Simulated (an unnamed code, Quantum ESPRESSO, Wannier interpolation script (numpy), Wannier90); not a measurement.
**NiPt: anomalous Hall and Nernst conductivities from Wannier functions**

How large a transverse current does the Berry curvature of NiPt drive, and how does it follow the filling?

Main program and level: unnamed code; PBE, plane waves, spinors with spin–orbit coupling; Wannier interpolation.

## 1. Starting point

It takes space group R-3m (No. 166, trigonal). The conventional cell has a = 2.707 Å, b = 2.707 Å, c = 12.689 Å, α = 90.00°, β = 90.00°, γ = 120.00°. Nearest to Ni lie 6 Pt at 2.63 Å and 6 Ni at 2.71 Å. Nearest to Pt lie 6 Ni at 2.63 Å and 6 Pt at 2.71 Å. Farther neighbours are not listed.

The cell is taken from the Materials Project. The cell comes from a database of computed structures and need not be a phase that has been made.

## 2. The state with spin–orbit coupling

Anomalous and spin Hall currents need spin–orbit coupling here, so the states are spinors from the start. The run fixes the density and the energy scale for the windows of the Wannier step. With the coupling on, the direction of the moments lowers the symmetry and decides which components may be finite. A path through the zone is solved too, as a test for the model.

Starting order: parallel moments, majority spin along (0.00, 0.00, 1.00).

input.yaml reads:

```yaml
crystal:
  lattice:
    - [1.3535998424, 0.7815012334, 4.2296453483]
    - [-1.3535998424, 0.7815012334, 4.2296453483]
    - [0.0, -1.5630024668, 4.2296453483]
  atoms:
    - { symbol: Ni, position: [0.0, 0.0, 0.0], spin: 1.0, spin_axis: [0.0, 0.0, 1.0] }
    - { symbol: Pt, position: [0.5, 0.5, 0.5] }
kpoints:
  mp_grid: { grid: [9, 9, 9] }
  band_path:
    path:
      - [0.0, 0.0, 0.0]
      - [0.5, 0.5, 0.5]
      - [0.8105739669, 0.1894260331, 0.5]
      - [0.5, -0.1894260331, 0.1894260331]
      - [0.5, 0.0, 0.0]
      - [0.0, 0.0, 0.0]
    npoints: 15
scf:
  occupations: { method: fermi_dirac, width: 0.05 }
  n_extra_bands: 18
  max_iter: 120
hamiltonian:
  xc: pbe
  pseudopotentials: { kind: nc_fr }
magnetization:
  noncollinear: true
  spin_orbit: true
basis:
  ecutwfc: 1070.0
output:
  write_bands: true
  eigenvalues: true
checkpoint:
  write: ck
```

Started as:

```sh
dft run input.yaml --threads 2 --pin off --max-ram 6144MiB --backend cpu --events-out ev --progress --plain --runs-dir out
```

Numbers of over 12 decimals in the logs are rounded to 6 here.

Log:

```text
Warning: basis.ecutwfc = 1070 eV is below the records' recommended 1333.357926 eV, and the density's cutoff is lower with it unless basis.ecutrho_ratio is high enough to keep the records' density cutoff: compare with a run at a higher cutoff
basis.fft_grid_basis auto: the FFT boxes are laid along the combinations [[1, 0, -1], [0, 1, -1], [0, 0, 1]] of the cell's own vectors, 2.707, 2.707 and 4.509 Å long. The dense box has 30×30×50 points. Along the cell's own vectors, as sized, it would have 50×50×50, 2.78 times as many. Of the 6 symmetry operations that the crystal satisfies within crystal.symmetry.tolerance (time reversal apart; of a slab, those that  [...]
scf.n_extra_bands = 18 over 36 filled bands (N_el = 36.0): the run solves 54 bands
Engine: dft, aarch64-unknown-linux-gnu
Pseudopotentials: kind: nc_fr
Pseudopotential: Ni, nc_fr, valence charge 18, recommended cutoff 1333.357926 eV (normal), Ni.nc_fr.paw (PseudoDojo's, or run here from an input of PseudoDojo's: the run reads no file of this project's for it)
Pseudopotential: Pt, nc_fr, valence charge 18, recommended cutoff 1142.878222 eV (normal), Pt.nc_fr.paw (PseudoDojo's, or run here from an input of PseudoDojo's: the run reads no file of this project's for it)
Functional definition: PBE
  parameter kappa = 0.804
  parameter beta = 0.066725
  exchange = pbe_x(kappa = kappa, mu = beta*pi^2/3)
  correlation = pbe_c(beta = beta)
Crystal: 2 atoms, lattice volume = 26.846 Å³
Basis set: ecut = 1070 eV, 2117 PW (Γ), FFT grids on a1−a3, a2−a3, a3
Bands: 54, of which v1, the nominal top of the filled ones, is band 36 counted from 1 (35 counted from 0)
Symmetry: 6 space group operations + 6 with time reversal
Magnetic group: BNS 166.101 (UNI 1331), of the structure as read, at distance tolerance 3.0e-5 Å
k-points: 85 of 729 (time reversal used)
Projection manifold: j_resolved (fully-relativistic pseudo-atomic orbitals)
Non-local potential: Ni, projectors of the file, l = 0: 2, l = 1: 4, l = 2: 4
Non-local potential: Pt, projectors of the file, l = 0: 2, l = 1: 4, l = 2: 4, l = 3: 4
Initial density: superposition of atomic densities (chi_scale 0.1, normalization cell)
Starting moments: Σ|m| = 1 μB on 1 of 2 sites
Initial wavefunctions: pseudopotential atomic-orbital guess
Functional: x = pbe(κ = 0.804, μ = 0.219515), c = pbe(β = 0.066725)
SCF iter   1: F=—  HF=-8128.415666 eV  |F-HF|=—  |Δ(HF+E_count)|=         —  Δρ=2.73e-1  dr2=2.96e1  dr2_m=1.18e0  ethr=3.10e-3  |M|=1.71e-1 ∫|m|=1.98e-1 μB  |m|>n=0.0e0 m-floor=0.0e0 τ_xc=0.0e0 mc-row=0.0e0  β_m=0.30  ⟨swp⟩=8.0  Hψ=24882  notcnv=0  defer=378
preconditioner: auto → Kerker (q_TF=auto, 2.865 Å⁻¹)  [metal: Δε(μ)=0.011 eV  Ē_g=15.250 eV  σ=0.050 eV  W_gap=0.06  n_scr=14 (ndim 8)  ℏωp=32.1 eV  f_vac=0.000  D(μ)=2.00/eV (n_scr^D=28)]
spin=Noncollinear: Kerker preconditioning applied to the charge; magnetization (m_x, m_y, m_z) channels mix plain (no charge-response kernel on spin).
SCF iter   2: F=—  HF=-8125.244042 eV  |F-HF|=—  |Δ(HF+E_count)|=    3.17e0  Δρ=9.33e-2  dr2=1.42e0  dr2_m=1.21e-1  ethr=3.10e-3  |M|=6.86e-1 ∫|m|=7.16e-1 μB  |m|>n=0.0e0 m-floor=0.0e0 τ_xc=1.5e-4 mc-row=0.0e0  β_m=0.30  ⟨swp⟩=3.9  Hψ=9409  notcnv=0  defer=922
SCF iter   3: F=—  HF=-8125.007344 eV  |F-HF|=—  |Δ(HF+E_count)|=   2.37e-1  Δρ=5.03e-2  dr2=7.52e-1  dr2_m=7.29e-2  ethr=3.10e-3  |M|=6.63e-1 ∫|m|=7.05e-1 μB  |m|>n=0.0e0 m-floor=0.0e0 τ_xc=2.2e-4 mc-row=0.0e0  β_m=0.30  ⟨swp⟩=2.1  Hψ=5881  notcnv=0  defer=876
SCF iter   4: F=—  HF=-8124.890146 eV  |F-HF|=—  |Δ(HF+E_count)|=   1.17e-1  Δρ=3.28e-2  dr2=1.54e-1  dr2_m=6.63e-2  ethr=2.09e-3  |M|=8.69e-1 ∫|m|=9.15e-1 μB  |m|>n=0.0e0 m-floor=0.0e0 τ_xc=4.3e-4 mc-row=0.0e0  β_m=1.00  ⟨swp⟩=2.2  Hψ=5843  notcnv=0  defer=876
SCF iter   5: F=—  HF=-8124.907158 eV  |F-HF|=—  |Δ(HF+E_count)|=   1.70e-2  Δρ=2.54e-2  dr2=2.45e-1  dr2_m=1.14e-2  ethr=4.27e-4  |M|=8.26e-1 ∫|m|=9.14e-1 μB  |m|>n=0.0e0 m-floor=0.0e0 τ_xc=8.0e-4 mc-row=0.0e0  β_m=0.30  ⟨swp⟩=2.3  Hψ=6693  notcnv=0  defer=880
SCF iter   6: F=—  HF=-8124.888804 eV  |F-HF|=—  |Δ(HF+E_count)|=   1.84e-2  Δρ=9.26e-3  dr2=7.93e-3  dr2_m=5.32e-3  ethr=4.27e-4  |M|=8.88e-1 ∫|m|=9.78e-1 μB  |m|>n=0.0e0 m-floor=0.0e0 τ_xc=8.6e-4 mc-row=0.0e0  β_m=1.00  ⟨swp⟩=2.0  Hψ=4154  notcnv=0  defer=880
SCF iter   7: F=—  HF=-8124.890500 eV  |F-HF|=—  |Δ(HF+E_count)|=   1.70e-3  Δρ=5.18e-3  dr2=4.06e-3  dr2_m=1.68e-3  ethr=2.20e-5  |M|=9.13e-1 ∫|m|=1.02e0 μB  |m|>n=0.0e0 m-floor=0.0e0 τ_xc=1.0e-3 mc-row=0.0e0  β_m=1.00  ⟨swp⟩=1.2  Hψ=4542  notcnv=0  defer=878
SCF iter   8: F=—  HF=-8124.890892 eV  |F-HF|=—  |Δ(HF+E_count)|=   3.93e-4  Δρ=4.17e-3  dr2=4.33e-4  dr2_m=1.09e-3  ethr=1.13e-5  |M|=9.33e-1 ∫|m|=1.04e0 μB  |m|>n=0.0e0 m-floor=0.0e0 τ_xc=1.1e-3 mc-row=0.0e0  β_m=1.00  ⟨swp⟩=1.0  Hψ=3736  notcnv=0  defer=878
SCF iter   9: F=—  HF=-8124.891502 eV  |F-HF|=—  |Δ(HF+E_count)|=   6.09e-4  Δρ=4.10e-3  dr2=5.48e-3  dr2_m=9.77e-4  ethr=1.20e-6  |M|=9.56e-1 ∫|m|=1.07e0 μB  |m|>n=0.0e0 m-floor=0.0e0 τ_xc=1.1e-3 mc-row=0.0e0  β_m=1.00  ⟨swp⟩=2.1  Hψ=6755  notcnv=0  defer=878
SCF iter  10: F=—  HF=-8124.891291 eV  |F-HF|=—  |Δ(HF+E_count)|=   2.11e-4  Δρ=2.31e-3  dr2=6.59e-4  dr2_m=1.89e-4  ethr=1.20e-6  |M|=9.46e-1 ∫|m|=1.06e0 μB  |m|>n=0.0e0 m-floor=0.0e0 τ_xc=1.2e-3 mc-row=0.0e0  β_m=0.30  ⟨swp⟩=2.2  Hψ=6109  notcnv=0  defer=876
SCF iter  11: F=—  HF=-8124.891235 eV  |F-HF|=—  |Δ(HF+E_count)|=   5.51e-5  Δρ=5.87e-4  dr2=9.78e-5  dr2_m=1.50e-5  ethr=1.20e-6  |M|=9.51e-1 ∫|m|=1.07e0 μB  |m|>n=0.0e0 m-floor=0.0e0 τ_xc=1.2e-3 mc-row=0.0e0  β_m=1.00  ⟨swp⟩=1.0  Hψ=3868  notcnv=0  defer=876
SCF iter  12: F=—  HF=-8124.890910 eV  |F-HF|=—  |Δ(HF+E_count)|=   3.26e-4  Δρ=3.41e-4  dr2=3.97e-6  dr2_m=1.09e-5  ethr=2.72e-7  |M|=9.50e-1 ∫|m|=1.07e0 μB  |m|>n=0.0e0 m-floor=0.0e0 τ_xc=1.3e-3 mc-row=0.0e0  β_m=0.30  ⟨swp⟩=1.1  Hψ=3735  notcnv=0  defer=876
SCF iter  13: F=—  HF=-8124.890911 eV  |F-HF|=—  |Δ(HF+E_count)|=   1.15e-6  Δρ=2.17e-4  dr2=1.23e-6  dr2_m=5.20e-6  ethr=1.10e-8  |M|=9.50e-1 ∫|m|=1.07e0 μB  |m|>n=0.0e0 m-floor=0.0e0 τ_xc=1.3e-3 mc-row=0.0e0  β_m=0.30  ⟨swp⟩=2.4  Hψ=5977  notcnv=0  defer=876
Mixer restart at iter 13: flushing history
spin-set hold released at iteration 13 (site moments contracting): the magnetisation degrees of freedom join the quasi-Newton model from the next iteration; the mixer history was flushed
SCF iter  14: F=—  HF=-8124.890912 eV  |F-HF|=—  |Δ(HF+E_count)|=   7.69e-7  Δρ=2.07e-4  dr2=6.92e-7  dr2_m=4.08e-6  ethr=3.42e-9  |M|=9.50e-1 ∫|m|=1.07e0 μB  |m|>n=0.0e0 m-floor=0.0e0 τ_xc=1.3e-3 mc-row=0.0e0  β_m=0.65  ⟨swp⟩=1.4  Hψ=4163  notcnv=0  defer=876
SCF iter  15: F=—  HF=-8124.890913 eV  |F-HF|=—  |Δ(HF+E_count)|=   1.03e-6  Δρ=9.77e-5  dr2=8.27e-7  dr2_m=1.05e-6  ethr=1.92e-9  |M|=9.50e-1 ∫|m|=1.07e0 μB  |m|>n=0.0e0 m-floor=0.0e0 τ_xc=1.4e-3 mc-row=0.0e0  β_m=0.82  ⟨swp⟩=2.0  Hψ=6478  notcnv=0  defer=876
SCF iter  16: F=—  HF=-8124.890913 eV  |F-HF|=—  |Δ(HF+E_count)|=   4.78e-7  Δρ=3.45e-5  dr2=1.45e-7  dr2_m=7.55e-8  ethr=1.92e-9  |M|=9.49e-1 ∫|m|=1.07e0 μB  |m|>n=0.0e0 m-floor=0.0e0 τ_xc=1.4e-3 mc-row=0.0e0  β_m=0.87  ⟨swp⟩=2.4  Hψ=6622  notcnv=0  defer=876
SCF iter  17: F=—  HF=-8124.890913 eV  |F-HF|=—  |Δ(HF+E_count)|=   1.07e-8  Δρ=1.54e-5  dr2=8.65e-9  dr2_m=1.55e-8  ethr=2.78e-10  |M|=9.49e-1 ∫|m|=1.07e0 μB  |m|>n=0.0e0 m-floor=0.0e0 τ_xc=1.4e-3 mc-row=0.0e0  β_m=0.93  ⟨swp⟩=9.2  Hψ=18095  notcnv=0
SCF iter  18: F=-8124.890913 eV  HF=-8124.890913 eV  |F-HF|=2.68e-9  |Δ(HF+E_count)|=   2.31e-9  Δρ=3.75e-6  dr2=3.02e-9  dr2_m=5.91e-10  ethr=2.40e-11  |M|=9.49e-1 ∫|m|=1.07e0 μB  |m|>n=0.0e0 m-floor=0.0e0 τ_xc=1.4e-3 mc-row=0.0e0  ⟨swp⟩=2.7  Hψ=8653  notcnv=0
SCF 1 converged in 18 iterations: F = -8124.890913 eV  dr2 = 3.02e-9
NSCF: frozen V_eff on 76 k-points
SCF converged after 18 iterations
Magnetization: |M| = 0.9494 μB,  M = (-0.0000, +0.0000, +0.9494) μB
Absolute magnetization: 1.0685 μB (∫|m|)
  site 0: m = (+0.0000, +0.0000, +0.7877) μB, |m| = 0.7877 μB  (R = 1.08 Å)
  site 1: m = (-0.0000, +0.0000, +0.2117) μB, |m| = 0.2117 μB  (R = 1.08 Å)
Free energy (F): -8124.890913 eV
Harris-Foulkes:  -8124.890913 eV  (|F-HF|=2.68e-9)
Internal energy: -8124.866509 eV  (E = F + TS)
E sigma→0 (E₀):  -8124.878711 eV
Entropy (-TS):   -0.024404 eV (-12.202 meV/atom)
Fermi energy:    20.762048 eV
--- Per-component energies (eV) ---
  E_band       = -420.681330
  E_kinetic    = 3169.274897
  E_local      = -5754.998742  (includes V_loc(G=0)·N_el)
  E_nonlocal   = -510.376949
  E_hartree    = 1871.821770
  E_xc         = -1231.965814
  E_vxc        = -1068.226826  (∫ρ·V_xc dr)
  E_ewald      = -5668.621671
  E_smearing   = -0.024404  (= −TS)
  E_closure    = -0.000000  (closes the sum)
  Σ components = -8124.890913   (vs F -8124.890913, Δ=0.00e0)
--- Band table (eV; the first three rows and the last of 85) ---
  k-point 0: bands = [... 32 lower, 19.9943, 20.0558, 20.2044, 20.6075, 20.6092, 20.6411, 20.9518, 21.2349, ... 14 higher]
  k-point 1: bands = [... 32 lower, 19.5343, 19.6665, 19.9123, 20.0851, 20.2903, 20.9867, 22.5240, 22.7697, ... 14 higher]
  k-point 2: bands = [... 32 lower, 19.3773, 19.6609, 19.8477, 19.9972, 20.2690, 20.7718, 24.3548, 24.5825, ... 14 higher]
  k-point 84: bands = [... 32 lower, 19.2844, 19.4769, 19.6892, 19.7382, 19.8856, 20.1668, 20.3418, 20.6742, ... 14 higher]
```

Run time: 1.7 min. Hardware: 2 threads of Arm Neoverse V2, shared host; peak memory 0.82 GiB.

Read from the output:

* Fermi energy: 20.76 eV
* magnetization: 0.9494 μB

Spin moment about the atom, smooth weight 0.5 Å wide by atom:

| atom | x (μB) | y (μB) | z (μB) | size |
| --- | --- | --- | --- | --- |
| Ni1 | 0.000 | 0.000 | 0.755 | 0.755 |
| Pt2 | 0.000 | 0.000 | 0.187 | 0.187 |

The run ends ferromagnetic, in the typed pattern.

The cutoff lies under the one recommended for these potentials, to save time; total energies need not be converged at it.

## 3. The Wannier set

Hall sums need up to millions of k-points, far too many to solve directly. Wannier functions carry the Hamiltonian from a coarse mesh to any point. States in the frozen window are kept exactly on the mesh, and the wide outer window gives the s and p orbitals states to project on.

Trial orbitals: Ni 4s, Ni 4p, Ni 3d, Pt 6s, Pt 6p and Pt 5d (36 spinor functions). The windows are counted from the Fermi energy of the run before: outer to 44.0 eV above it, frozen to 3.0 eV.

input.yaml, the sections that differ from step 2:

```yaml
kpoints:
  mp_grid: { grid: [9, 9, 9] }
checkpoint:
  read: ck
  post_process_only: true
output:
  wannier:
    kmesh: [6, 6, 6]
    projections:
      - { species: Ni, l: s, shell: 4 }
      - { species: Ni, l: p, shell: 4 }
      - { species: Ni, l: d, shell: 3 }
      - { species: Pt, l: s, shell: 6 }
      - { species: Pt, l: p, shell: 6 }
      - { species: Pt, l: d, shell: 5 }
    seedname: w
    disentanglement: { window: [10.8, 64.81], frozen_window: [10.8, 23.76] }
# crystal, scf, hamiltonian, magnetization, basis: as in step 2
```

Log:

```text
[...]
Ni: the file doesn't list 4p, so it is added from the neutral free atom
Pt: the file doesn't list 6p, so it is added from the neutral free atom
[...]
Crystal: 2 atoms, lattice volume = 26.846 Å³
Basis set: ecut = 1070 eV, 2117 PW (Γ), FFT grids on a1−a3, a2−a3, a3
Bands: 54, of which v1, the nominal top of the filled ones, is band 36 counted from 1 (35 counted from 0)
Symmetry: 6 space group operations + 6 with time reversal
[...]
k-points: 85 of 729 (time reversal used)
Projection manifold: j_resolved (fully-relativistic pseudo-atomic orbitals)
[...]
Stability of the state it starts from, as read at its close in the noncollinear treatment: not read negative (Ritz values of 1 − χ₀K, real part plus size of imaginary part, from 0.55 to 0.77, by its mixing steps under the symmetry group of the SCF that read it)
Starting moments: Σ|m| = 1 μB on 1 of 2 sites; this step starts from the density that it was given
[...]
NSCF: frozen V_eff on 85 k-points
SCF 1: post-processed at a frozen density
[...]
WARN: eigensolver did not converge (k=0): 1 band(s) unlocked after 20 sweeps at ethr=2.13e-12 eV (storage-precision floor; scheduled 1.00e-12 eV) (lowest unlocked band 52, counted from 0; max residual 4.98e-6 eV among the unlocked bands, 4.98e-6 eV over every band; other slots of this pass that fall short are told together in one closing line; warning suppressed until the next SCF loop or pass starts)
WARN: eigensolver did not converge in 40 slots of this pass, the one above among them; of largest residual over every band (k=215): 2 band(s) unlocked (lowest unlocked band 52, counted from 0; max residual 1.48e-3 eV among the unlocked bands, 1.48e-3 eV over every band); of lowest unlocked band (k=86): band 50
[...]
post-processed at a frozen density (a non-self-consistent diagonalisation pass)
Frozen density: held to its close (this run's Kohn–Sham map moves it by 1.002 times the closing residual that it is held to, a close tighter than 2.5e-8 e/Å³ being held as that figure; up to 4 times is held)
Magnetization: |M| = 0.9494 μB,  M = (-0.0000, +0.0000, +0.9494) μB
Absolute magnetization: 1.0685 μB (∫|m|)
  site 0: m = (+0.0000, +0.0000, +0.7877) μB, |m| = 0.7877 μB  (R = 1.08 Å)
  site 1: m = (-0.0000, +0.0000, +0.2117) μB, |m| = 0.2117 μB  (R = 1.08 Å)
Free energy (F): -8124.890913 eV
[...]
Internal energy: -8124.866509 eV  (E = F + TS)
E sigma→0 (E₀):  -8124.878711 eV
Entropy (-TS):   -0.024404 eV (-12.202 meV/atom)
Fermi energy:    20.762048 eV
[...]
--- Band table (eV; the first three rows and the last of 85) ---
  k-point 0: bands = [... 32 lower, 19.9943, 20.0558, 20.2044, 20.6075, 20.6092, 20.6411, 20.9518, 21.2349, ... 14 higher]
  k-point 1: bands = [... 32 lower, 19.5343, 19.6665, 19.9123, 20.0851, 20.2903, 20.9867, 22.5240, 22.7697, ... 14 higher]
  k-point 2: bands = [... 32 lower, 19.3773, 19.6609, 19.8477, 19.9972, 20.2690, 20.7718, 24.3548, 24.5825, ... 14 higher]
  k-point 84: bands = [... 32 lower, 19.2844, 19.4769, 19.6892, 19.7382, 19.8856, 20.1668, 20.3418, 20.6742, ... 14 higher]
```

Elapsed: 17 min, on 2 threads; peak memory 2.9 GiB; 35 min of CPU time.

The run warns that some states missed the solver's threshold; the test on the path below shows whether that reached the model.

The run wrote the overlaps, projections and energies for the next step.

(Part 1 of 3 ends here.)

[Logs and program files are shortened in this print: banners, set-up blocks, solver, clock and traceback lines can be left out without a mark of their own.]

[Logs are printed without paths, hosts, clocks, repeated set-up lines and the standing remarks that a program may print on its own settings, such as how far it seeks lower states.]

[Hosts, paths, dates, database ids (printed as entryN), source tags and the programs' standing remarks are cut or masked in the printed files.]

[Where a cell is said to come from a database of computed structures, the database is the Materials Project.]

[Lattice constants of own cells that a recipe calls measured were typed without a cited source.]

[This study's Quantum ESPRESSO runs used version 7.5.]
